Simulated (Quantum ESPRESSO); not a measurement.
# Angle-resolved view of monolayer SiS2, part 6 of 6

Aim: the bands that angle-resolved photoemission would see on monolayer SiS2, and the vacuum level.

Quantum ESPRESSO 7.5; DFT, PBEsol, plane waves, ultrasoft GBRV pseudopotentials, scalar-relativistic.

So far. Step 2 (The crystal that the slab is cut from): At this level the gap is 3.18 eV on the k-mesh of the self-consistent run, which can miss the band edges.

**7. Bands by layer (continued)**

A(k,E), middle over k along the path and E. Zero: valence-band maximum.

Values in eV⁻¹, 12 rows by 16 columns, each cell a mean:
```
0.79 0.86 0.94 0.99 0.95 0.86 0.84 0.90 0.94 0.89 0.85 0.83 0.83 0.86 0.84 0.79
1.08 1.01 1.01 1.03 1.03 1.00 0.97 0.94 0.94 0.94 0.94 0.96 0.93 0.90 0.99 1.09
0.82 0.80 0.68 0.60 0.61 0.60 0.53 0.55 0.57 0.61 0.87 0.99 0.97 0.90 0.81 0.81
0.08 0.17 0.24 0.28 0.28 0.30 0.40 0.40 0.39 0.35 0.17 0.08 0.09 0.09 0.07 0.07
0.02 0.02 0.02 0.02 0.02 0.02 0.02 0.03 0.03 0.02 0.02 0.02 0.02 0.02 0.02 0.02
0.02 0.02 0.02 0.02 0.02 0.02 0.02 0.02 0.02 0.02 0.02 0.02 0.02 0.02 0.02 0.02
0.18 0.23 0.27 0.28 0.27 0.23 0.24 0.25 0.25 0.25 0.25 0.25 0.23 0.21 0.20 0.18
0.57 0.49 0.44 0.42 0.43 0.44 0.39 0.34 0.34 0.38 0.39 0.40 0.42 0.46 0.51 0.58
0.40 0.49 0.58 0.62 0.63 0.63 0.63 0.64 0.63 0.58 0.55 0.55 0.52 0.46 0.41 0.38
0.52 0.44 0.31 0.22 0.25 0.31 0.37 0.43 0.44 0.44 0.45 0.46 0.47 0.50 0.52 0.53
0.54 0.58 0.65 0.71 0.70 0.69 0.69 0.67 0.68 0.69 0.68 0.67 0.68 0.65 0.60 0.55
0.45 0.44 0.42 0.41 0.39 0.25 0.16 0.11 0.09 0.11 0.14 0.17 0.23 0.32 0.40 0.45
```
Columns: k along the path (Å⁻¹) from 0 to 1.86; rows upwards: E (eV) from -5.62 to 6.79.

Peaks of A(k,E) at the labelled points: for each region the eleven nearest the zero at most, each over 6 % of that point's highest, and the highest may be left out; weight and spread sum the levels within three half widths or 0.3 eV, so near peaks share levels. Peaks of the spectral function, the first 40 of 132 rows:

| point | weight on | E (eV) | A (1/eV) | weight near the peak | rms spread of levels (eV) |
| --- | --- | --- | --- | --- | --- |
| X | total | -4.44 | 6.713 | 2 | 0 |
| X | total | -3.74 | 7.047 | 2 | 0 |
| X | total | -3.38 | 7.062 | 2 | 0 |
| X | total | -2.72 | 6.768 | 2 | 0 |
| X | total | -1.74 | 7.575 | 2 | 0 |
| X | total | -1.4 | 10.71 | 4 | 0.053 |
| X | total | -0.64 | 11.34 | 4 | 0.043 |
| X | total | -0.2 | 7.145 | 2 | 0 |
| X | total | 4 | 6.983 | 2 | 0 |
| X | total | 4.38 | 7.116 | 2 | 0 |
| X | total | 4.94 | 7.264 | 2 | 0 |
| X | top | -4.44 | 1.618 | 0.476 | 0 |
| X | top | -3.74 | 1.986 | 0.569 | 0 |
| X | top | -3.38 | 1.825 | 0.511 | 0 |
| X | top | -2.72 | 1.932 | 0.571 | 0 |
| X | top | -1.74 | 2.338 | 0.619 | 0 |
| X | top | -1.4 | 3.295 | 1.23 | 0.053 |
| X | top | -0.64 | 3.336 | 1.172 | 0.043 |
| X | top | -0.2 | 2.215 | 0.624 | 0 |
| X | top | 4 | 1.877 | 0.538 | 0 |
| X | top | 4.38 | 1.901 | 0.534 | 0 |
| X | top | 4.94 | 1.926 | 0.53 | 0 |
| X | middle | -4.44 | 1.144 | 0.341 | 0 |
| X | middle | -3.74 | 0.984 | 0.276 | 0 |
| X | middle | -3.38 | 1.058 | 0.301 | 0 |
| X | middle | -2.72 | 1.022 | 0.304 | 0 |
| X | middle | -1.74 | 1.067 | 0.296 | 0 |
| X | middle | -1.42 | 1.093 | 0.39 | 0.053 |
| X | middle | -0.66 | 0.971 | 0.34 | 0.043 |
| X | middle | -0.2 | 0.504 | 0.136 | 0 |
| X | middle | 4 | 1.798 | 0.53 | 0 |
| X | middle | 4.38 | 1.3 | 0.354 | 0 |
| X | middle | 4.94 | 1.377 | 0.371 | 0 |
| Γ | total | -3.84 | 4.654 | 2 | 0.113 |
| Γ | total | -3.6 | 4.874 | 3 | 0.163 |
| Γ | total | -3.46 | 4.529 | 2 | 0.087 |
| Γ | total | -2.3 | 4.586 | 3 | 0.129 |
| Γ | total | -2.02 | 10.25 | 4 | 0.124 |
| Γ | total | -1.52 | 8.126 | 3 | 0.059 |
| Γ | total | -0.74 | 9.372 | 3 | 0.035 |

States with weight above 0.08 nearest the zero at X of the zone, within the window kept, -5.9 to 6.8 eV (levels that the program groups as degenerate share a row):

| E (eV) | weight, total | weight, top | weight, middle |
| --- | --- | --- | --- |
| -3.76 | 2.00 | 0.57 | 0.28 |
| -3.39 | 2.00 | 0.51 | 0.30 |
| -2.72 | 2.00 | 0.57 | 0.30 |
| -1.75 | 2.00 | 0.62 | 0.30 |
| -1.44 | 2.00 | 0.62 | 0.22 |
| -1.33 | 2.00 | 0.61 | 0.17 |
| -0.70 | 2.00 | 0.57 | 0.18 |
| -0.61 | 2.00 | 0.60 | 0.16 |
| -0.21 | 2.00 | 0.62 | 0.14 |
| 4.00 | 2.00 | 0.54 | 0.53 |

States with weight above 0.08 nearest the zero at Γ of the zone, within the window kept, -5.9 to 6.8 eV (levels that the program groups as degenerate share a row):

| E (eV) | weight, total | weight, top | weight, middle |
| --- | --- | --- | --- |
| -1.61 | 1.00 | 0.29 | 0.11 |
| -1.52 | 1.00 | 0.30 | 0.12 |
| -1.47 | 1.00 | 0.33 | 0.13 |
| -0.80 | 1.00 | 0.30 | 0.08 |
| -0.74 | 1.00 | 0.28 | 0.11 |
| -0.72 | 1.00 | 0.31 | 0.06 |
| -0.33 | 1.00 | 0.30 | 0.09 |
| -0.30 | 1.00 | 0.30 | 0.08 |
| -0.27 | 1.00 | 0.30 | 0.07 |
| -0.16 | 1.00 | 0.29 | 0.08 |

States with weight above 0.08 nearest the zero at Y of the zone, within the window kept, -5.9 to 6.8 eV (levels that the program groups as degenerate share a row):

| E (eV) | weight, total | weight, top | weight, middle |
| --- | --- | --- | --- |
| -3.65 | 2.00 | 0.46 | 0.38 |
| -3.09 | 2.00 | 0.54 | 0.31 |
| -2.37 | 2.00 | 0.55 | 0.32 |
| -2.05 | 2.00 | 0.62 | 0.14 |
| -1.58 | 2.00 | 0.62 | 0.26 |
| -1.52 | 2.00 | 0.59 | 0.18 |
| -0.65 | 2.00 | 0.60 | 0.18 |
| -0.24 | 2.00 | 0.60 | 0.15 |
| -0.20 | 2.00 | 0.64 | 0.11 |
| 3.35 | 2.00 | 0.46 | 0.41 |

States with weight above 0.08 nearest the zero at S of the zone, within the window kept, -5.9 to 6.8 eV (levels that the program groups as degenerate share a row):

| E (eV) | weight, total | weight, top | weight, middle |
| --- | --- | --- | --- |
| -3.62 | 2.00 | 0.47 | 0.38 |
| -3.50 | 2.00 | 0.50 | 0.40 |
| -2.29 | 2.00 | 0.57 | 0.22 |
| -2.12 | 2.00 | 0.61 | 0.19 |
| -1.81 | 2.00 | 0.64 | 0.20 |
| -1.19 | 2.00 | 0.59 | 0.25 |
| -0.78 | 2.00 | 0.62 | 0.15 |
| -0.32 | 2.00 | 0.60 | 0.16 |
| -0.01 | 2.00 | 0.62 | 0.13 |
| 4.00 | 2.00 | 0.54 | 0.31 |

**8. Outcome**

```json
{"ionisation potential": "6.57 eV", "electron affinity (Kohn–Sham)": "3.26 eV"}
```

**Reading.** The valence top of monolayer SiS2 lies 6.57 eV below the vacuum and the lowest empty level 3.26 eV. The gap on the path is indirect, from a point between S and X to a point between Γ and Y. The scalar-relativistic gap is 0.17 eV wider than in the crystal as given, the usual direction, since the bands that disperse along the stacking narrow in few sheets; relaxation of the sheet may add to it. At 21.2 eV the valence spectrum has its highest listed peaks within 10.1 eV at 0.3 eV (S 3p), 1.6 eV (S 3p), 3.7 eV (S 3p) and 4.2 eV (S 3p). At 1486.7 eV the valence spectrum has its highest listed peaks within 13 eV at 0.4 eV (S 3p), 1.6 eV (S 3p), 5.4 eV (S 3s) and 11.7 eV (S 3s). The shell named is the one with most of the intensity, cross sections included, not always the one with most states there. In the main run, from 1486.7 eV towards hard X-rays the S 3s share grows by 21 points, as its cross section falls more slowly with photon energy than those of the shells it gains on. The structure comes from a computed Materials Project entry, not from a measurement. Where the k-mesh misses a band edge that the path finds, ionisation potential and affinity are moved to the path's edges (step: bands potential). The affinity uses the Kohn–Sham gap, which is too small, so the true affinity is lower and the true ionisation potential usually higher.

Wall times in the study that this comes from, which may hold more runs than are used here (SiS2, 12 atoms, cutoff 544.2 eV), on shared hosts:

| program | run | level | k-mesh | hardware | wall time |
| --- | --- | --- | --- | --- | --- |
| Quantum ESPRESSO's pw.x | SCF | PBEsol | 4×4×4 | 4 MPI ranks of Intel Xeon 6975P-C (Granite Rapids) | 47 s |
| Quantum ESPRESSO's pw.x | relaxation of atoms | PBEsol+D3(BJ) | 4×4×1 | 4 MPI ranks of Intel Xeon 6975P-C (Granite Rapids) | 3.5 min |
| Quantum ESPRESSO's pw.x | SCF | PBEsol | 4×6×1 | 4 MPI ranks of Intel Xeon 6975P-C (Granite Rapids) | 1.8 min |
| Quantum ESPRESSO's pp.x and average.x | post-processing | PBEsol | 4×6×1 | 1 thread of Intel Xeon 6975P-C (Granite Rapids) | 4.9 s |
| Quantum ESPRESSO's projwfc.x | projections | PBEsol | 4×6×1 | 4 MPI ranks of Intel Xeon 6975P-C (Granite Rapids) | 2.3 s |
| Quantum ESPRESSO's pw.x | bands at fixed density | PBEsol | – | 4 MPI ranks of Intel Xeon 6975P-C (Granite Rapids) | 4 min |

Each time is that of one step. Some steps read the files of earlier runs, which need not all be listed here.

[Logs are printed without paths, hosts, clocks, repeated set-up lines and the standing remarks that a program may print on its own settings, such as how far it seeks lower states.]

[Hosts, paths, dates, database ids (printed as entryN), source tags and the programs' standing remarks are cut or masked in the printed files.]

[Maps of the electrostatic potential energy from the unnamed code leave out the sawtooth potential of an applied field or a dipole correction, so their vacuum need not be flat; work functions include it.]
